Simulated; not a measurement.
## Predicting a coupling of MnTlCl3 from a short series in isotropic strain

One exchange coupling of MnTlCl3 was computed for several values of isotropic strain. Fit a simple law to all rows but one, and predict the row left out.

Program: an electronic-structure code. Level of theory: PBEsol with U = 4 eV on Mn d; plane-wave spin-polarised DFT, collinear, PAW, exchange couplings from one run's states; PAW set soft_1. Results are calculated unless marked as measured.

## 1. Starting point

It takes space group Pm-3m (No. 221, cubic). The conventional cell has a = 5.069 Å, b = 5.069 Å, c = 5.069 Å, α = 90.00°, β = 90.00°, γ = 90.00°. Mn has 6 Cl at 2.53 Å nearest. Nearest to Tl lie 12 Cl at 3.58 Å. Cl has 2 Mn at 2.53 Å nearest. Farther neighbours and most contacts between anions are not listed.

## 2. The reference run

input.yaml reads:

```yaml
crystal:
  lattice:
    - [10.138546, 0.0, 0.0]
    - [5.069273, 5.069273, 0.0]
    - [5.069273, 0.0, 5.069273]
  atoms:
    - { symbol: Mn, position: [0.75, 0.5, 0.5], spin: 4.4 }
    - { symbol: Mn, position: [0.25, 0.5, 0.5], spin: -4.4 }
    - { symbol: Tl, position: [0.0, 0.0, 0.0] }
    - { symbol: Tl, position: [0.5, 0.0, 0.0] }
    - { symbol: Cl, position: [0.5, 0.5, 0.5] }
    - { symbol: Cl, position: [0.0, 0.5, 0.5] }
    - { symbol: Cl, position: [0.0, 0.5, 0.0] }
    - { symbol: Cl, position: [0.5, 0.5, 0.0] }
    - { symbol: Cl, position: [0.0, 0.0, 0.5] }
    - { symbol: Cl, position: [0.5, 0.0, 0.5] }
magnetization:
  spin_polarized: true
kpoints:
  mp_grid: { grid: [3, 6, 6] }
  band_path:
    path:
      - [0.0, 0.0, 0.0]
      - [0.0, 0.5, 0.0]
      - [0.25, 0.625, 0.25]
      - [0.75, 0.75, 0.375]
      - [0.0, 0.0, 0.0]
      - [0.5, 0.5, 0.5]
      - [0.5, 0.75, 0.25]
    npoints: 11
hamiltonian:
  xc: pbesol
  hubbard:
    sites: [{ species: Mn, l: d, u_eff: 4.0, starting_ns: occupation_matrices }]
  pseudopotentials: { kind: paw, paw: { folder: soft_1 }, xc_functional: pbe }
scf:
  occupations: { method: fermi_dirac, width: 0.05 }
  lower_state_search: "off"
output:
  write_bands: true
  eigenstates:
    nscf_kmesh: { grid: [3, 6, 6] }
    top_band: c98
    exchange_couplings: { magnetic: [{ species: Mn }] }
checkpoint:
  read: ground.run
```

Launch:

```sh
$ dft run input.yaml --threads 4 --pin off --max-ram 8192MiB --backend cpu --events-out ev --progress --plain --runs-dir out
```

Numbers of over 12 decimals in the logs are rounded to 6 here.

Log:

```text
[...]
k-point 0 ↑: bands = [... 45 lower, 3.3342, 3.4581, 3.4581, 3.4581, 7.5973, 8.4429, 8.4429, 8.4429, ... 12 higher]
  k-point 1 ↑: bands = [... 45 lower, 3.3016, 3.3262, 3.3325, 3.4597, 7.9645, 8.4458, 8.4553, 8.4553, ... 12 higher]
  k-point 2 ↑: bands = [... 45 lower, 2.9565, 3.1359, 3.3291, 3.4628, 7.9626, 8.1015, 8.4506, 8.5250, ... 12 higher]
  k-point 9 ↓: bands = [... 45 lower, 3.0545, 3.1980, 3.3340, 3.4886, 7.9630, 8.1137, 8.4148, 8.5482, ... 12 higher]
Occupation matrices written to <dir>
[key lines of the parts left out:]
SCF converged after 11 iterations
Magnetization: 0.0000 μB (49.0000 up, 49.0000 down)
Free energy (F): -36706.046553 eV
Fermi energy:    5.593160 eV
```

The job ended after 2.5 min (4 threads of Arm Neoverse V1, shared host; peak memory 2.4 GiB; 9.7 min of CPU time).

The state is antiferromagnetic, the couplings are taken by the formula for constrained moments, and E = −Σ J_ij e_i·e_j over ordered pairs of unit vectors. The series follows the Mn–Mn pairs at 5.07 Å that are the strongest in this run. The other runs scale the cell and the atoms with it by 1 + ε, without relaxing, and converge the same order anew.

## 3. The series

| strain ε (%) | J (meV) | mean-field temperature (K) | largest moment (μB) | cheapest rotation on the mesh | gap |
| --- | --- | --- | --- | --- | --- |
| -4 | -4.094 | 178 | 4.32 | not negative | open |
| -2 | -2.704 | 115 | 4.39 | not negative | open |
| -1 | -2.162 | 90.6 | 4.42 | not negative | open |
| 0 | -1.683 | 69.3 | 4.45 | not negative | open |
| +1 | ? | ? | ? | ? | ? |
| +2 | -0.9143 | 35.1 | 4.50 | not negative | open |
| +4 | -0.3734 | 11.4 | 4.55 | not negative | open |

The cheapest rotation is the lowest energy of a small turn of the moments; a negative one marks a state that is not the lowest by its couplings. Wanted: J at strain ε = +1 %.

## 4. The fit

J is a net of several terms, and no law is assured; as a first guess try a power of the distance, |J| ∝ d^(−n), a straight line of ln|J| against ln(1 + ε): ln|J| = a + b ln(1 + ε), with n = −b.

| x = ln(1 + ε) | y = ln\|J\| | x − x̄ | y − ȳ | fit |
| --- | --- | --- | --- | --- |
| -0.04082 | 1.410 | -0.0388 | 0.973 | 1.583 |
| -0.02020 | 0.9947 | -0.0182 | 0.558 | 0.9741 |
| -0.01005 | 0.7710 | -0.00804 | 0.334 | 0.6743 |
| 0 | 0.5206 | 0.00201 | 0.0837 | 0.3775 |
| 0.01980 | -0.08960 | 0.0218 | -0.526 | -0.2072 |
| 0.03922 | -0.9851 | 0.0412 | -1.42 | -0.7806 |

With x̄ = -0.002009 and ȳ = 0.4369, least squares gives b = Σ(x − x̄)(y − ȳ)/Σ(x − x̄)² = -29.53 and a = ȳ − b x̄ = 0.3775. At x = 0.009950 the line gives y = 0.08373, so J = -1.09 meV.

## 5. What came out

| Quantity | Value |
| --- | --- |
| J predicted by the fit | -1.09 meV |
| J of the withheld run | -1.26 meV |
| mean-field temperature of the withheld run | 50.6 K |
| largest moment of the withheld run | 4.48 μB |
| its cheapest rotation and gap | not negative, open |

In words: The fit predicts -1.09 meV, and the withheld run gave -1.26 meV: a miss of 14 %. The line holds the rows used within 23 % of J, so this law does not describe the series. No exponent is read from so poor a fit.

Caveats: Leaving out the upper third of the empty bands moves the rigid couplings by up to 13 % in these runs, a measure of how firm the rows are. Computed site moments are counted inside spheres whose size follows the cell. Atoms were strained with the cell and not relaxed. Temperatures are mean-field values for classical spins, which lie above the model's own transition. Against total energies, these couplings put the other orders at 5.2 meV («antiferro q=(0,1/2,1/2) +−», self-consistent 6.3), 12 meV («antiferro q=(0,0,1/2) +−», self-consistent 15) and 20 meV («ferro +», self-consistent 27) a magnetic atom above «antiferro q=(1/2,1/2,1/2) +−» (free energies at a smearing of 0.05 eV; pairs out to 10.1 Å, the last 1 Å of which moves the sums by up to 1.0e-4 meV; q in fractions of the reciprocal vectors of the smallest cell). The cell is a computed entry of a database, at its computed volume; whether it is the phase that this substance takes at low temperature was not checked, so the results belong to this structure alone. The program's own search for lower states was off in the run that this rests on.

[Logs and program files are shortened in this print: banners, set-up blocks, solver, clock and traceback lines can be left out without a mark of their own.]

[Logs are printed without paths, hosts, clocks, repeated set-up lines and the standing remarks that a program may print on its own settings, such as how far it seeks lower states.]

[Hosts, paths, dates, database ids (printed as entryN), source tags and the programs' standing remarks are cut or masked in the printed files.]

[Where a cell is said to come from a database of computed structures, the database is the Materials Project.]
